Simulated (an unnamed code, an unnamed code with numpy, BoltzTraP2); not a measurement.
# Bi2Se3 (Paraguanajuatite): band edges, effective masses and transport

How do electrons and holes move in Bi2Se3 (Paraguanajuatite)? Find the band edges, their curvature and the transport coefficients against doping.

Program: the unnamed code. Level of theory: DFT LDA, scalar-relativistic, plane waves, PAW. Results are calculated unless marked as measured.

Experimental background.

For Bi2Se3, rhombohedral alpha (bulk crystal), “Pressure-induced phase transition in Bi2Se3 at 3 GPa: electronic topological transition or not?” (2016, arxiv:1602.05854) quotes earlier work: band gap (bulk band gap, quoted from earlier experiment) about 0.35 eV [literature value quoted in passing; method, temperature and doping not given].

Report form: the programs' logs are mostly left out.

## (1) Starting point

Symmetry: R-3m, No. 166, trigonal system. The conventional cell has a = 4.143 Å, b = 4.143 Å, c = 28.636 Å, α = 90.00°, β = 90.00°, γ = 120.00°. Nearest to Bi lie 6 Se at 2.85 to 3.07 Å. Nearest to Se lie 6 Bi at 3.07 Å. Nearest to Se lie 3 Bi at 2.85 Å. Farther neighbours and most contacts between anions are not listed.

## (2) A first look on a coarse mesh

A coarse mesh with broad smearing shows cheaply whether there is a gap and how far the cell is from rest. The later settings follow from it.

The input, input.yaml:

```yaml
crystal:
  lattice:
    - [2.0715, 1.195981, 9.545333]
    - [-2.0715, 1.195981, 9.545333]
    - [0.0, -2.391962, 9.545333]
  atoms:
    - { symbol: Bi, position: [0.4008, 0.4008, 0.4008] }
    - { symbol: Bi, position: [0.5992, 0.5992, 0.5992] }
    - { symbol: Se, position: [1.0, 0.0, 0.0] }
    - { symbol: Se, position: [0.2117, 0.2117, 0.2117] }
    - { symbol: Se, position: [0.7883, 0.7883, 0.7883] }
kpoints:
  mp_grid: { grid: [6, 6, 6] }
hamiltonian:
  xc: lda
scf:
  occupations: { method: gaussian, width: 0.05 }
output:
  forces: true
  stress: true
  eigenvalues: true
```

Started as:

```sh
dft run input.yaml --threads 4 --pin off --max-ram 9216MiB --backend cpu --events-out ev --progress --plain --runs-dir out
```

It took 3.8 s on 4 threads of Arm Neoverse V1, shared host; peak memory 0.54 GiB.

This step gave:

| Quantity | Value |
| --- | --- |
| free energy | -40323.2944 eV |
| pressure | -1.840 GPa |
| energy per atom | -8064.6589 eV |
| volume per atom | 28.38 Å³ |
| VBM k | 0, 0, 0 |
| CBM k | 0, 0, 0 |
| gap on the ground-state mesh | 0.1014 eV |
| direct gap on the ground-state mesh | 0.1014 eV |

Force by atom:

| atom | x (eV/Å) | y (eV/Å) | z (eV/Å) | size |
| --- | --- | --- | --- | --- |
| Bi1 | 0.000 | 0.000 | -0.143 | 0.143 |
| Bi2 | 0.000 | 0.000 | 0.143 | 0.143 |
| Se3 | 0.000 | 0.000 | 0.000 | 0.000 |
| Se4 | 0.000 | 0.000 | -0.007 | 0.007 |
| Se5 | 0.000 | 0.000 | 0.007 | 0.007 |

The cell starts stretched (-1.8 GPa), and the mesh shows a gap of 0.10 eV.

## (3) The cell as tabulated

The cell keeps its given size, so that the results do not carry the functional's error in volume. The ions relax in it.

input.yaml, the sections that differ from step 2:

```yaml
kpoints:
  mp_grid: { grid: [12, 12, 12] }
scf:
  occupations: { method: gaussian, width: 0.01 }
output:
  forces: true
  stress: true
  eigenvalues: true
  populations: true
relax:
  adjacent_minimum: "off"
  f_tol: 0.001
  max_steps: 60
# crystal, hamiltonian: as in step 2
```

Elapsed: 90 s, on 4 threads; peak memory 1.1 GiB; 5.9 min of CPU time.

The steps of the relaxation:

| step | energy less that of the first step (eV) | largest force component (eV/Å) |
| --- | --- | --- |
| 1 | 0.0000 | 0.1151 |
| 2 | -0.0003 | 0.1693 |
| 3 | -0.0037 | 0.0054 |
| 4 | -0.0037 | 0.0054 |
| 5 | -0.0037 | 0.0005 |

The run keeps the 12 symmetry operations that it works with, so distortions that break them were not tested.

The atoms that moved most (Å):

| atom | dx | dy | dz | length |
| --- | --- | --- | --- | --- |
| Se4 | 0.000 | 0.000 | 0.028 | 0.028 |
| Se5 | 0.000 | 0.000 | -0.028 | 0.028 |
| Bi1 | 0.000 | 0.000 | -0.027 | 0.027 |
| Bi2 | 0.000 | 0.000 | 0.027 | 0.027 |

Final coordinates:

```xyz
5
Lattice="2.0715 1.1960 9.5453 -2.0715 1.1960 9.5453 0.0000 -2.3920 9.5453" Properties=species:S:1:pos:R:3 pbc="T T T"
Bi    0.0000    0.0000   11.4502
Bi    0.0000    0.0000   17.1858
Se    2.0715    1.1960    9.5453
Se    0.0000    0.0000    6.0900
Se    0.0000    0.0000   22.5460
```

This step gave:

* free energy: -40323.2959 eV
* pressure: -1.500 GPa
* energy per atom: -8064.6592 eV
* gap on the ground-state mesh: 0.09539 eV
* direct gap on the ground-state mesh: 0.09539 eV

The relaxation ends 0.7 meV an atom lower, with a largest force component of 5.2e-4 eV/Å.

## (4) Band mesh and path

A mesh of 12×12×12 points at fixed density shows where the extrema lie and feeds the interpolation.

The input, input.yaml:

```yaml
crystal:
  lattice:
    - [2.0714999284, 1.1959810413, 9.545333]
    - [-2.0714999284, 1.1959810413, 9.545333]
    - [0.0, -2.3919620826, 9.545333]
  atoms:
    - { symbol: Bi, position: [0.3998539317, 0.3998539317, 0.3998539317] }
    - { symbol: Bi, position: [0.6001460683, 0.6001460683, 0.6001460683] }
    - { symbol: Se, position: [1.0, 0.0, 0.0] }
    - { symbol: Se, position: [0.2126694294, 0.2126694294, 0.2126694294] }
    - { symbol: Se, position: [0.7873305706, 0.7873305706, 0.7873305706] }
kpoints:
  mp_grid: { grid: [12, 12, 12] }
  band_path:
    path:
      - [[0.0, 0.0, 0.0], [0.5, 0.5, 0.5], [0.82286747, 0.17713253, 0.5]]
      - [[0.5, -0.17713253, 0.17713253], [0.5, 0.0, 0.0], [0.0, 0.0, 0.0], [0.33856627, -0.33856627, 0.0]]
      - [[0.66143373, 0.0, 0.33856627], [0.5, 0.0, 0.5], [0.0, 0.0, 0.0]]
    npoints: 8
hamiltonian:
  xc: lda
scf:
  occupations: { method: gaussian, width: 0.01 }
  n_extra_bands: 11
output:
  eigenvalues: true
  boltztrap: { nscf_kmesh: [12, 12, 12] }
checkpoint:
  read: start.run
  write: ck
  compress: false
  write_wavefunctions: false
  write_every: 100000
```

Wall time 30 s (4 threads); peak memory 1.1 GiB; 2 min of CPU time.

Numbers from this step:

```
gap on the ground-state mesh        : 0.09538 eV
direct gap on the ground-state mesh : 0.09538 eV
```

The electronic bands at the labelled points (eV, zero at the Fermi level of the run; v1 is the highest filled band, c1 the lowest empty one):

| point | v4 | v3 | v2 | v1 | c1 | c2 | c3 | c4 |
| --- | --- | --- | --- | --- | --- | --- | --- | --- |
| Γ | -1.84 | -1.23 | -1.23 | -0.05 | 0.05 | 1.30 | 1.30 | 2.01 |
| halfway | -1.74 | -1.31 | -1.31 | -0.36 | 0.35 | 1.43 | 1.43 | 1.98 |
| T | -1.60 | -1.41 | -1.41 | -0.53 | 0.51 | 1.59 | 1.59 | 1.94 |
| halfway | -1.75 | -1.72 | -1.17 | -1.00 | 1.75 | 2.22 | 2.35 | 2.60 |
| H2 | -2.68 | -1.89 | -1.07 | -0.72 | 1.60 | 2.18 | 2.79 | 3.75 |
| jump to H0 | -2.68 | -1.89 | -1.07 | -0.72 | 1.60 | 2.18 | 2.79 | 3.75 |
| halfway | -2.46 | -2.12 | -1.70 | -1.28 | 2.18 | 2.45 | 3.11 | 3.23 |
| L | -3.00 | -2.13 | -1.25 | -0.60 | 0.74 | 1.87 | 2.91 | 3.09 |
| halfway | -1.89 | -1.26 | -1.17 | -0.55 | 1.10 | 1.88 | 2.10 | 2.68 |
| Γ | -1.84 | -1.23 | -1.23 | -0.05 | 0.05 | 1.30 | 1.30 | 2.01 |
| halfway | -2.58 | -1.12 | -0.70 | -0.63 | 1.22 | 1.61 | 2.08 | 3.08 |
| S0 | -3.00 | -1.76 | -1.22 | -0.70 | 1.61 | 2.46 | 2.55 | 3.99 |
| jump to S2 | -3.00 | -1.76 | -1.22 | -0.70 | 1.61 | 2.46 | 2.55 | 3.99 |
| halfway | -3.10 | -1.25 | -0.81 | -0.56 | 1.28 | 1.48 | 2.12 | 3.81 |
| F | -1.96 | -1.89 | -1.65 | -1.02 | 1.28 | 1.90 | 2.51 | 2.94 |
| halfway | -1.96 | -1.46 | -1.36 | -1.02 | 1.49 | 2.17 | 2.21 | 2.68 |
| Γ | -1.84 | -1.23 | -1.23 | -0.05 | 0.05 | 1.30 | 1.30 | 2.01 |

The path shows a direct gap of 0.10 eV (valence top at Γ, conduction bottom at Γ).

## (5) Search between mesh points

An extremum need not lie on a mesh point. Small steps around each candidate give slope and curvature, and a Newton step moves towards the true extremum.

input.yaml, the sections that differ from step 4:

```yaml
kpoints:
  mp_grid: { grid: [12, 12, 12] }
output:
  eigenvalues: true
  eigenstates:
    kpoints:
      - [0.166666667, 0.166666667, -0.5]
      - [0.19091102, 0.142422314, -0.5]
      - [0.18066415, 0.18066415, -0.527994968]
      - [0.278383023, 0.278383023, -0.388283644]
      - [0.193707729, 0.159421036, -0.519795431]
      - [0.173912297, 0.139625604, -0.480204569]
      - [0.262805406, 0.228518713, -0.421004607]
      - [0.10481462, 0.070527927, -0.578995393]
      [... 30 more points cut here ...]
# crystal, hamiltonian, scf, checkpoint: as in step 4
```

Elapsed: 18 s, on 4 threads; peak memory 1.1 GiB; 69 s of CPU time.

## (6) Locating the extrema

input.yaml, the sections that differ from step 5:

```yaml
output:
  eigenvalues: true
  eigenstates:
    kpoints:
      - [0.196884485, 0.196884485, -0.507401574]
      - [0.204965937, 0.188803034, -0.507401574]
      - [0.201550313, 0.201550313, -0.516733229]
      - [0.234123271, 0.234123271, -0.470162788]
      - [0.205898173, 0.194469275, -0.514000051]
      - [0.199299696, 0.187870798, -0.500803096]
      - [0.228930732, 0.217501834, -0.481069776]
      - [0.176267137, 0.164838239, -0.533733371]
      [... 30 more points cut here ...]
# crystal, kpoints, hamiltonian, scf, checkpoint: as in step 5
```

Run time: 18 s. Hardware: 4 threads; peak memory 1.1 GiB; 70 s of CPU time.

## (7) Effective masses

The curvature is taken from levels at small steps around each extremum, in 13 directions and at two step lengths.

input.yaml, the sections that differ from step 6:

```yaml
output:
  eigenvalues: true
  eigenstates:
    kpoints:
      - [0.0, 0.0, 0.0]
      - [0.002637516, -0.002637516, 0.0]
      - [0.00152277, 0.00152277, -0.003045541]
      - [0.012153495, 0.012153495, 0.012153495]
      - [0.002941766, -0.000788244, -0.002153522]
      - [0.000788244, -0.002941766, 0.002153522]
      - [0.010458824, 0.006728814, 0.008593819]
      - [-0.006728814, -0.010458824, -0.008593819]
      [... 257 more points cut here ...]
# crystal, kpoints, hamiltonian, scf, checkpoint: as in step 6
```

The job ended after 35 s (4 threads; peak memory 1.1 GiB).

Numbers from this step:

- gap: 0.0954 eV
- least direct gap at the extrema: 0.0954 eV

Principal masses from central differences at 0.008 and 0.03 1/Å; none where several bands meet, where no mass tensor could be fitted or where the gap at the point is too small for a parabola; further search points (duplicates, points on the flank of a listed extremum, points without a mass tensor) are left out. Band extrema:

| band | point | k1 | k2 | k3 | valleys in the zone | degeneracy | E - E_VBM (eV) | direct gap there (eV) | m1 (m_e) | m2 (m_e) | m3 (m_e) | DOS mass of one valley (m_e) | conductivity mass (m_e) | non-parabolicity (1/eV) |
| --- | --- | --- | --- | --- | --- | --- | --- | --- | --- | --- | --- | --- | --- | --- |
| conduction | Γ | 0 | 0 | 0 | 1 | 1 | 0.0954 | 0.0954 | - | - | - | - | - | - |
| conduction | (0.18,0.18,0.48) | 0.184 | 0.184 | 0.485 | 6 | 1 | 0.7515 | 1.05 | 0.104 | 0.156 | 0.577 | 0.211 | 0.169 | 1.2 |
| conduction | L | 0 | 0 | -0.5 | 3 | 1 | 0.7885 | 1.337 | 0.0954 | 0.158 | 4.09 | 0.395 | 0.176 | 0.97 |
| valence | Γ | 0 | 0 | 0 | 1 | 1 | 0 | 0.0954 | - | - | - | - | - | - |

Cartesian directions of the cell. Directional masses, by row:

| band | point | branch from the edge | offset from the edge (eV) | m along 100 (m_e) | m along 010 (m_e) | m along 001 (m_e) | m along 110 (m_e) | m along 101 (m_e) | m along 011 (m_e) | m along 111 (m_e) |
| --- | --- | --- | --- | --- | --- | --- | --- | --- | --- | --- |
| conduction | Γ | 1 | 0 | 0.0866 | 0.0866 | 0.0727 | 0.0866 | 0.0794 | 0.0795 | 0.0816 |
| conduction | (0.18,0.18,0.48) | 1 | 0 | 0.104 | 0.528 | 0.16 | 0.173 | 0.126 | 0.312 | 0.187 |
| conduction | L | 1 | 0 | 0.0954 | 2.54 | 0.161 | 0.184 | 0.12 | 0.427 | 0.198 |
| valence | Γ | 1 | 0 | 0.162 | 0.162 | 0.0725 | 0.162 | 0.101 | 0.101 | 0.115 |

The refined gap is 0.095 eV, within a few meV of the value on the ground-state mesh. Spin–orbit coupling is left out, and with these heavy atoms it can move the edges and change the masses.

## (8) Transport from the interpolated bands

Boltzmann transport with one relaxation time: doping only moves the chemical potential, and τ drops out of the Seebeck and Hall coefficients.

This step: DFT LDA, scalar-relativistic, plane waves, PAW (unnamed code with numpy post-processing).

Numbers from this step:

| Item | Value |
| --- | --- |
| hole density-of-states mass at 300 K | 0.13 m_e, all valleys |
| electron density-of-states mass at 300 K | 0.0984 m_e, all valleys; rough where light |
| gap used | 0.0954 eV |

Rigid bands, constant relaxation time; rows that the mesh does not resolve are left out; y agrees with x. Transport, by row, the first 40 of 44 rows:

| T (K) | doping (cm^-3, + holes) | mu - E_VBM (eV) | S x (uV/K) | S z (uV/K) | sigma/tau x (1/(Ω m s)) | sigma/tau z (1/(Ω m s)) | kappa_e/tau x (W/(m K s)) | kappa_e/tau z (W/(m K s)) | S² sigma/tau x (W/(m K² s)) | S² sigma/tau z (W/(m K² s)) | R_H, B along z (cm³/C) | Lorenz number (1e-8 V²/K²) | conductivity mass (m_e) | minority/majority carriers | mean S with tau ~ 1/DOS (uV/K) |
| --- | --- | --- | --- | --- | --- | --- | --- | --- | --- | --- | --- | --- | --- | --- | --- |
| 300 | -1.00e21 | 0.8686 | -38.6 | -69.4 | 9.07e19 | 3.73e19 | 6.35e14 | 2.31e14 | 1.35e11 | 1.80e11 | -0.00195 | 2.29 | 0.387 | 3.00e-18 | -15.3 |
| 300 | -3.00e20 | 0.6337 | -26.3 | -14.5 | 3.22e19 | 3.07e18 | 2.29e14 | 2.76e13 | 2.22e10 | 6.47e8 | -0.0147 | 2.4 | 0.376 | 8.90e-14 | -17.6 |
| 300 | -1.00e20 | 0.4704 | -44.3 | -18.1 | 1.39e19 | 2.43e18 | 1.05e14 | 1.77e13 | 2.71e10 | 7.95e8 | -0.0509 | 2.51 | 0.281 | 1.50e-10 | 9.8 |
| 300 | -3.00e19 | 0.3324 | -54.7 | -27.1 | 5.65e18 | 1.66e18 | 4.22e13 | 1.16e13 | 1.69e10 | 1.22e9 | -0.204 | 2.47 | 0.196 | 1.00e-7 | 3.1 |
| 300 | -1.00e19 | 0.2333 | -80.2 | -51 | 2.36e18 | 1.01e18 | 1.67e13 | 6.43e12 | 1.52e10 | 2.63e9 | -0.631 | 2.32 | 0.148 | 1.40e-5 | -21.5 |
| 300 | 1.00e18 | -0.0026 | 227.6 | 207.9 | 1.93e17 | 1.70e17 | 2.42e12 | 1.51e12 | 1.00e10 | 7.37e9 | 5.73 | 3.81 | 0.155 | 0.017 | 137.1 |
| 300 | 3.00e18 | -0.0412 | 175.5 | 145 | 5.21e17 | 4.36e17 | 4.69e12 | 2.92e12 | 1.60e10 | 9.15e9 | 2.12 | 2.78 | 0.172 | 0.0013 | 82.3 |
| 300 | 1.00e19 | -0.0969 | 137.2 | 94.3 | 1.47e18 | 1.02e18 | 1.55e13 | 8.97e12 | 2.76e10 | 9.08e9 | 0.639 | 3.36 | 0.214 | 4.60e-5 | 19.2 |
| 300 | 3.00e19 | -0.1537 | 146 | 109.5 | 3.67e18 | 1.89e18 | 3.83e13 | 2.24e13 | 7.82e10 | 2.27e10 | 0.204 | 3.58 | 0.275 | 1.70e-6 | -24.9 |
| 300 | 1.00e20 | -0.2122 | 130.2 | 139.6 | 1.07e19 | 4.59e18 | 7.72e13 | 4.32e13 | 1.81e11 | 8.93e10 | 0.0573 | 2.54 | 0.326 | 5.30e-8 | -30 |
| 300 | 3.00e20 | -0.2732 | 83 | 107.9 | 2.67e19 | 1.31e19 | 1.61e14 | 8.60e13 | 1.84e11 | 1.53e11 | 0.017 | 2.04 | 0.381 | 1.70e-9 | 12.1 |
| 300 | 1.00e21 | -0.3779 | 29.3 | 48.8 | 5.67e19 | 3.82e19 | 3.91e14 | 2.69e14 | 4.86e10 | 9.08e10 | 0.00361 | 2.31 | 0.558 | 8.70e-12 | 3.9 |
| 600 | -1.00e21 | 0.8556 | -64.5 | -112.4 | 8.72e19 | 3.53e19 | 1.22e15 | 3.96e14 | 3.62e11 | 4.46e11 | -0.00193 | 2.25 | 0.403 | 5.10e-10 | -1.8 |
| 600 | -3.00e20 | 0.6234 | -61.9 | -112.7 | 3.16e19 | 3.97e18 | 4.92e14 | 1.23e14 | 1.21e11 | 5.04e10 | -0.0143 | 2.75 | 0.377 | 1.50e-7 | -13.2 |
| 600 | -1.00e20 | 0.4504 | -86 | -43.2 | 1.35e19 | 2.34e18 | 2.02e14 | 4.02e13 | 9.95e10 | 4.37e9 | -0.0523 | 2.53 | 0.289 | 1.30e-5 | 6.7 |
| 600 | -3.00e19 | 0.3067 | -112.3 | -61.1 | 5.30e18 | 1.48e18 | 8.11e13 | 1.96e13 | 6.68e10 | 5.54e9 | -0.204 | 2.51 | 0.21 | 6.90e-4 | -11.5 |
| 600 | -1.00e19 | 0.2035 | -151.1 | -97.8 | 2.16e18 | 8.26e17 | 3.78e13 | 1.26e13 | 4.93e10 | 7.91e9 | -0.616 | 2.85 | 0.167 | 0.015 | -58 |
| 600 | -3.00e18 | 0.1272 | -158.1 | -94.7 | 9.25e17 | 4.31e17 | 3.69e13 | 1.67e13 | 2.31e10 | 3.86e9 | -1.4 | 6.61 | - | 0.18 | -102.9 |
| 600 | -1.00e18 | 0.095 | -101.4 | -32.1 | 6.70e17 | 3.40e17 | 4.60e13 | 2.17e13 | 6.89e9 | 3.51e8 | -1.54 | 11.3 | - | 0.55 | -107.7 |
| 600 | -1.00e17 | 0.0798 | -48.1 | 19.2 | 6.03e17 | 3.21e17 | 5.07e13 | 2.38e13 | 1.39e9 | 1.18e8 | -1.34 | 13.7 | - | 0.94 | -100.2 |
| 600 | 1.00e17 | 0.0764 | -34.1 | 31.9 | 5.94e17 | 3.19e17 | 5.16e13 | 2.42e13 | 6.89e8 | 3.24e8 | -1.27 | 14.1 | - | 0.94 | -97.4 |
| 600 | 1.00e18 | 0.0619 | 33.4 | 89.9 | 5.71e17 | 3.20e17 | 5.43e13 | 2.53e13 | 6.37e8 | 2.58e9 | -0.836 | 15.3 | - | 0.56 | -80.6 |
| 600 | 3.00e18 | 0.0344 | 162.9 | 188.5 | 6.22e17 | 3.70e17 | 5.33e13 | 2.52e13 | 1.65e10 | 1.32e10 | 0.0859 | 13.6 | - | 0.21 | -30 |
| 600 | 1.00e19 | -0.0216 | 276.3 | 260.5 | 1.18e18 | 7.13e17 | 4.44e13 | 2.62e13 | 9.00e10 | 4.84e10 | 0.499 | 6.24 | 0.283 | 0.027 | 49.5 |
| 600 | 3.00e19 | -0.0857 | 257.1 | 249.2 | 2.99e18 | 1.67e18 | 5.89e13 | 4.31e13 | 1.97e11 | 1.04e11 | 0.206 | 3.51 | 0.333 | 0.0027 | 42.2 |
| 600 | 1.00e20 | -0.1627 | 202.8 | 222.3 | 8.64e18 | 4.55e18 | 1.18e14 | 8.61e13 | 3.55e11 | 2.25e11 | 0.0585 | 2.46 | 0.387 | 1.90e-4 | -1.3 |
| 600 | 3.00e20 | -0.2425 | 141.2 | 174.7 | 2.20e19 | 1.23e19 | 2.60e14 | 1.82e14 | 4.39e11 | 3.75e11 | 0.0175 | 2.08 | 0.45 | 1.30e-5 | -5.3 |
| 600 | 1.00e21 | -0.3583 | 81.4 | 115.2 | 5.20e19 | 3.64e19 | 7.43e14 | 5.76e14 | 3.45e11 | 4.83e11 | 0.00369 | 2.45 | 0.602 | 4.30e-7 | 4.8 |
| 900 | -1.00e21 | 0.833 | -86 | -141 | 8.33e19 | 3.36e19 | 1.74e15 | 5.53e14 | 6.17e11 | 6.69e11 | -0.00197 | 2.24 | 0.422 | 7.80e-7 | 2.3 |
| 900 | -3.00e20 | 0.5979 | -101.3 | -188.6 | 3.09e19 | 5.50e18 | 7.60e14 | 2.33e14 | 3.17e11 | 1.96e11 | -0.0137 | 2.9 | 0.377 | 5.40e-5 | -8.5 |
| 900 | -1.00e20 | 0.4192 | -127.4 | -109.2 | 1.28e19 | 2.38e18 | 3.16e14 | 1.03e14 | 2.08e11 | 2.84e10 | -0.0527 | 2.91 | 0.302 | 0.0016 | -5 |
| 900 | -3.00e19 | 0.2683 | -156.4 | -85.6 | 5.02e18 | 1.34e18 | 1.68e14 | 6.23e13 | 1.23e11 | 9.79e9 | -0.189 | 3.89 | - | 0.036 | -38.9 |
| 900 | -1.00e19 | 0.1784 | -137.1 | -23.8 | 2.67e18 | 9.24e17 | 1.84e14 | 8.28e13 | 5.03e10 | 5.25e8 | -0.36 | 7.99 | - | 0.26 | -83.2 |
| 900 | -3.00e18 | 0.138 | -82 | 53.3 | 2.11e18 | 8.39e17 | 2.18e14 | 9.87e13 | 1.42e10 | 2.39e9 | -0.388 | 11.7 | - | 0.67 | -94.1 |
| 900 | -1.00e18 | 0.1264 | -57 | 82.1 | 2.01e18 | 8.32e17 | 2.28e14 | 1.03e14 | 6.52e9 | 5.60e9 | -0.373 | 12.8 | - | 0.87 | -95.3 |
| 900 | -1.00e17 | 0.1213 | -44.6 | 95.5 | 1.97e18 | 8.33e17 | 2.32e14 | 1.04e14 | 3.91e9 | 7.59e9 | -0.363 | 13.2 | - | 0.99 | -95.4 |
| 900 | 1.00e17 | 0.1201 | -41.7 | 98.5 | 1.96e18 | 8.33e17 | 2.33e14 | 1.04e14 | 3.41e9 | 8.07e9 | -0.36 | 13.3 | - | 0.99 | -95.3 |
| 900 | 1.00e18 | 0.1151 | -28.6 | 112 | 1.93e18 | 8.36e17 | 2.37e14 | 1.06e14 | 1.58e9 | 1.05e10 | -0.347 | 13.7 | - | 0.88 | -95.1 |
| 900 | 3.00e18 | 0.1041 | 2.2 | 141.7 | 1.88e18 | 8.48e17 | 2.44e14 | 1.08e14 | 8700000 | 1.70e10 | -0.309 | 14.4 | - | 0.68 | -93.6 |
| 900 | 1.00e19 | 0.0698 | 108.3 | 228.6 | 1.89e18 | 9.61e17 | 2.51e14 | 1.09e14 | 2.21e10 | 5.02e10 | -0.139 | 14.3 | - | 0.3 | -79.3 |

Mean of the diagonal. Seebeck coefficient against p-type doping:

| p-type doping (cm^-3) | 300 K (μV/K) | 600 K (μV/K) | 900 K (μV/K) |
| --- | --- | --- | --- |
| 1.0e17 | - | -12.1 | 5 |
| 1.0e18 | 221 | 52.2 | 18.3 |
| 3.0e18 | 165 | 171 | 48.7 |
| 1.0e19 | 123 | 271 | 148 |
| 3.0e19 | 134 | 254 | 272 |
| 1.0e20 | 133 | 209 | 272 |
| 3.0e20 | 91.3 | 152 | 213 |
| 1.0e21 | 35.8 | 92.7 | 149 |

The density of states has structure finer than the step of the table below, so its rows give means over 0.1 eV, whole bins alone (the curve runs from -1.5 to 1.58 eV). Peaks (eV: height): -1.22: 5.76, -0.64: 6.08, 1.48: 3.86.

Table of density of states by energy, zero at the valence-band maximum; means over each step:

| energy (eV) | density of states (states/eV/cell) |
| --- | --- |
| -1.4 | 4.19 |
| -1.3 | 4.75 |
| -1.2 | 5.41 |
| -1.1 | 4.59 |
| -1.0 | 3.89 |
| -0.9 | 3.55 |
| -0.8 | 4.35 |
| -0.7 | 5.13 |
| -0.6 | 4.81 |
| -0.5 | 2.60 |
| -0.4 | 1.28 |
| -0.3 | 0.846 |
| -0.2 | 0.194 |
| -0.1 | 0.0217 |
| 0.0 | 0.00315 |
| 0.1 | 0.00255 |
| 0.2 | 0.0130 |
| 0.3 | 0.0308 |
| 0.4 | 0.0659 |
| 0.5 | 0.140 |
| 0.6 | 0.204 |
| 0.7 | 0.220 |
| 0.8 | 0.560 |
| 0.9 | 0.913 |
| 1.0 | 1.14 |
| 1.1 | 1.57 |
| 1.2 | 2.10 |
| 1.3 | 2.79 |
| 1.4 | 3.13 |
| 1.5 | 3.64 |

The hot, lightly doped rows show conduction by both carriers. Its onset is set by the gap, which a semilocal level does not get right.

Settings: bands on 12×12×12 points, 1078 star functions (5 a point), sums on 90×90×90; no shift of the gap.

(Continued in part 2 of 2.)

[Launcher and loader lines and one remark on files are left out of these logs.]

[Logs are printed without paths, hosts, clocks, repeated set-up lines and the standing remarks that a program may print on its own settings, such as how far it seeks lower states.]

[Hosts, paths, dates, database ids (printed as entryN), source tags and the programs' standing remarks are cut or masked in the printed files.]
